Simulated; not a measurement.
# MnTlCl3: parallel and opposed starts, part 2 of 2

A self-consistent run ends on one state, which hangs on the start. Several orders of MnTlCl3 are therefore started and their energies compared.

Plane-wave spin-polarised DFT; first run at PBEsol with U = 4 eV on Mn d; each input names its own settings.

So far, largest site moment (μB): step 2 (order 1, typed as ferro +) 4.49; step 3 (run 2 (antiferro q=(1/2,1/2,1/2) +−)) 4.45; step 4 (order 3, typed as antiferro q=(0,0,1/2) +−) 4.48.

## 5. Order 4, typed as antiferro q=(0,1/2,1/2) +−

Level of this step: PBEsol with U = 4 eV on Mn d; plane-wave spin-polarised DFT, collinear, PAW, self-consistent single point; PAW set soft_1.

The density is converged from the given moments; the state reached depends on that start.

To compare like with like, the orbital state of the lowest run so far is carried over.

This order needs a doubled cell of 10 atoms.

This run holds the same structure in another cell (b 5.069 → 10.139 Å, c 10.139 → 7.169 Å, α 90.0 → 45.0°).

input.yaml

```yaml
crystal:
  lattice:
    - [5.069273, 0.0, 0.0]
    - [0.0, 10.138546, 0.0]
    - [0.0, 5.069273, 5.069273]
  atoms:
    - { symbol: Mn, position: [0.5, 0.0, 0.5], spin: 4.5 }
    - { symbol: Mn, position: [0.5, 0.5, 0.5], spin: -4.5 }
    - { symbol: Tl, position: [0.0, 0.0, 0.0] }
    - { symbol: Tl, position: [0.0, 0.5, 0.0] }
    - { symbol: Cl, position: [0.0, 0.0, 0.5] }
    - { symbol: Cl, position: [0.0, 0.5, 0.5] }
    - { symbol: Cl, position: [0.5, 0.25, 0.0] }
    - { symbol: Cl, position: [0.5, 0.75, 0.0] }
    - { symbol: Cl, position: [0.5, 0.75, 0.5] }
    - { symbol: Cl, position: [0.5, 0.25, 0.5] }
magnetization:
  spin_polarized: true
kpoints:
  mp_grid: { grid: [6, 3, 6] }
hamiltonian:
  xc: pbesol
  hubbard:
    occupation_matrices:
      a0_more:
        matrix:
          - [0.9921, 0.0, 0.0, 0.0, 0.0]
          - [0.0, 0.998, 0.0, 0.0, 0.0]
          - [0.0, 0.0, 0.998, 0.0, 0.0]
          - [0.0, 0.0, 0.0, 0.9921, 0.0]
          - [0.0, 0.0, 0.0, 0.0, 0.998]
      a0_less:
        matrix:
          - [0.0926, 0.0, 0.0, 0.0, 0.0]
          - [0.0, 0.0257, 0.0, 0.0, 0.0]
          - [0.0, 0.0, 0.0257, 0.0, 0.0]
          - [0.0, 0.0, 0.0, 0.0926, 0.0]
          - [0.0, 0.0, 0.0, 0.0, 0.0257]
    sites:
      - { site: 0, l: d, u_eff: 4.0, starting_ns: [{ spin: up, occupation_matrix: a0_more }, { spin: down, occupation_matrix: a0_less }] }
      - { site: 1, l: d, u_eff: 4.0, starting_ns: [{ spin: up, occupation_matrix: a0_less }, { spin: down, occupation_matrix: a0_more }] }
  pseudopotentials: { kind: paw, paw: { folder: soft_1 }, xc_functional: pbe }
scf:
  occupations: { method: fermi_dirac, width: 0.05 }
  lower_state_search: "off"
checkpoint:
  write: ground.run
  compress: false
  write_wavefunctions: false
  write_every: 100000
```

Started as:

```console
$ dft run input.yaml --threads 4 --pin off --max-ram 8192MiB --backend cpu --events-out ev --progress --plain --runs-dir out
```

Numbers of over 12 decimals in the logs are rounded to 6 here.

The program printed:

```text
[...]
Crystal: 10 atoms, lattice volume = 260.536 Å³
Basis set: ecut = 420 eV, 5061 PW (Γ)
Bands: 65, of which v1, the nominal top of the filled ones, is band 49 counted from 1 (48 counted from 0)
Symmetry: 16 space group operations
[...]
k-points: 24 of 108
[...]
Starting moments: Σ|m| = 9 μB on 2 of 10 sites
[...]
Free energy (F): -36706.033940 eV
[...]
Internal energy: -36706.033940 eV  (E = F + TS)
E sigma→0 (E₀):  -36706.033940 eV
Fermi energy:    5.772333 eV
[...]
--- Specified on-site occupations, and those of the state reported ---
  electrons in the specified blocks: 10.4810 specified, 10.4702 found
[...]
Occupation matrices written to <dir>
[key lines of the parts left out:]
SCF converged after 13 iterations
Magnetization: 0.0000 μB (49.0000 up, 49.0000 down)
```

Run time: 12 s. Hardware: 4 threads of Arm Neoverse V1, shared host; peak memory 1.2 GiB.

The run ends antiferromagnetic, with moments up to 4.46 μB, 4.12 meV an atom below the first run in free energy.

## 6. Run 5 (ferro +)

An open shell under U can end in several orbital states, so this order is run again from the occupation matrices of the lowest run so far.

input.yaml

```yaml
crystal:
  lattice:
    - [5.069273, 0.0, 0.0]
    - [0.0, 5.069273, 0.0]
    - [0.0, 0.0, 5.069273]
  atoms:
    - { symbol: Mn, position: [0.5, 0.5, 0.5], spin: 4.5 }
    - { symbol: Tl, position: [0.0, 0.0, 0.0] }
    - { symbol: Cl, position: [0.0, 0.5, 0.5] }
    - { symbol: Cl, position: [0.5, 0.5, 0.0] }
    - { symbol: Cl, position: [0.5, 0.0, 0.5] }
magnetization:
  spin_polarized: true
kpoints:
  mp_grid: { grid: [6, 6, 6] }
hamiltonian:
  xc: pbesol
  hubbard:
    occupation_matrices:
      a0_more:
        matrix:
          - [0.9921, 0.0, 0.0, 0.0, 0.0]
          - [0.0, 0.998, 0.0, 0.0, 0.0]
          - [0.0, 0.0, 0.998, 0.0, 0.0]
          - [0.0, 0.0, 0.0, 0.9921, 0.0]
          - [0.0, 0.0, 0.0, 0.0, 0.998]
      a0_less:
        matrix:
          - [0.0926, 0.0, 0.0, 0.0, 0.0]
          - [0.0, 0.0257, 0.0, 0.0, 0.0]
          - [0.0, 0.0, 0.0257, 0.0, 0.0]
          - [0.0, 0.0, 0.0, 0.0926, 0.0]
          - [0.0, 0.0, 0.0, 0.0, 0.0257]
    sites:
      - { site: 0, l: d, u_eff: 4.0, starting_ns: [{ spin: up, occupation_matrix: a0_more }, { spin: down, occupation_matrix: a0_less }] }
  pseudopotentials: { kind: paw, paw: { folder: soft_1 }, xc_functional: pbe }
scf:
  occupations: { method: fermi_dirac, width: 0.05 }
  lower_state_search: "off"
checkpoint:
  write: ground.run
  compress: false
  write_wavefunctions: false
  write_every: 100000
```

The program printed:

```text
[...]
Crystal: 5 atoms, lattice volume = 130.268 Å³
Basis set: ecut = 420 eV, 2517 PW (Γ)
Bands: 33, of which v1, the nominal top of the filled ones, is band 25 counted from 1 (24 counted from 0)
Symmetry: 48 space group operations
[...]
k-points: 20 of 216
[...]
Starting moments: Σ|m| = 4.5 μB on 1 of 5 sites
[...]
Free energy (F): -18352.996387 eV
[...]
Internal energy: -18352.996387 eV  (E = F + TS)
E sigma→0 (E₀):  -18352.996387 eV
Fermi energy:    5.775547 eV
[...]
--- Specified on-site occupations, and those of the state reported ---
  electrons in the specified blocks: 5.2405 specified, 5.2212 found
[...]
Occupation matrices written to <dir>
[key lines of the parts left out:]
SCF converged after 11 iterations
Magnetization: 5.0000 μB (27.0000 up, 22.0000 down)
```

Wall time 3.4 s (4 threads); peak memory 0.52 GiB; 13 s of CPU time.

The run ends ferromagnetic, with moments up to 4.49 μB.

It ends on the same state as the earlier run of this order.

## 7. Energies of the orders

Lowest of the starts tried; no proof of the ground state. Ranking, by row:

```csv
typed order,final state,order kept,energy over the lowest (meV an atom),energy (meV a magnetic atom),largest moment (μB),net moment (μB a cell),atoms
"antiferro q=(1/2,1/2,1/2) +-",antiferromagnetic,yes,0,0,4.449,0,10
"antiferro q=(0,1/2,1/2) +-",antiferromagnetic,yes,1.261,6.307,4.462,0,10
"antiferro q=(0,0,1/2) +-",antiferromagnetic,yes,3.029,15.15,4.476,0,10
ferro +,ferromagnetic,yes,5.378,26.89,4.492,5,5
```

## 8. Against a Heisenberg model

Couplings from a run on the lowest state (constrained moments), the nearest shells, then any above a tenth of the largest J:

```csv
pair,distance (Å),mean J (meV),range within the shell (meV)
Mn–Mn,5.07,-1.68,0
Mn–Mn,7.17,-0.103,0
Mn–Mn,8.78,-0.00549,0
```

With E = −Σ J e·e over ordered pairs, summed pair by pair out to 10.14 Å, the orders cost (meV a magnetic atom):

```csv
typed order,self-consistent,from the couplings
"antiferro q=(1/2,1/2,1/2) +-",0.0,0.0
"antiferro q=(0,1/2,1/2) +-",6.3,5.2
"antiferro q=(0,0,1/2) +-",15.1,11.8
ferro +,26.9,20.3
```

## 9. Results

| Quantity | Value |
| --- | --- |
| lowest state found | antiferromagnetic (typed antiferro q=(1/2,1/2,1/2) +−) |
| largest site moment in that state | 4.45 μB |
| net moment a cell in that state | 0 μB |
| next state | antiferromagnetic, 6.31 meV a magnetic atom higher |

In words: Of the runs that finished, the antiferromagnetic state from the start «antiferro q=(1/2,1/2,1/2) +−» lies lowest, with moments up to 4.45 μB, 6.3 meV a magnetic atom below the next, another antiferromagnetic state. The moments on Mn change by no more than 1 % between the orders, so they keep their size. The couplings rank the orders as the self-consistent runs do; the largest miss is 6.60 meV, on an order at 26.9 meV.

**Limits.** Only 4 distinct end states were reached, which is no proof of the ground state: further patterns and wavevectors are not in the ranking. The cell is a computed entry of a database, at its computed volume; whether it is the phase that this substance takes at low temperature was not checked, so the results belong to this structure alone. The program's own search for lower states was off in the run that this rests on.

[Logs and program files are shortened in this print: banners, set-up blocks, solver, clock and traceback lines can be left out without a mark of their own.]

[Logs are printed without paths, hosts, clocks, repeated set-up lines and the standing remarks that a program may print on its own settings, such as how far it seeks lower states.]

[Hosts, paths, dates, database ids (printed as entryN), source tags and the programs' standing remarks are cut or masked in the printed files.]

[Where a cell is said to come from a database of computed structures, the database is the Materials Project.]
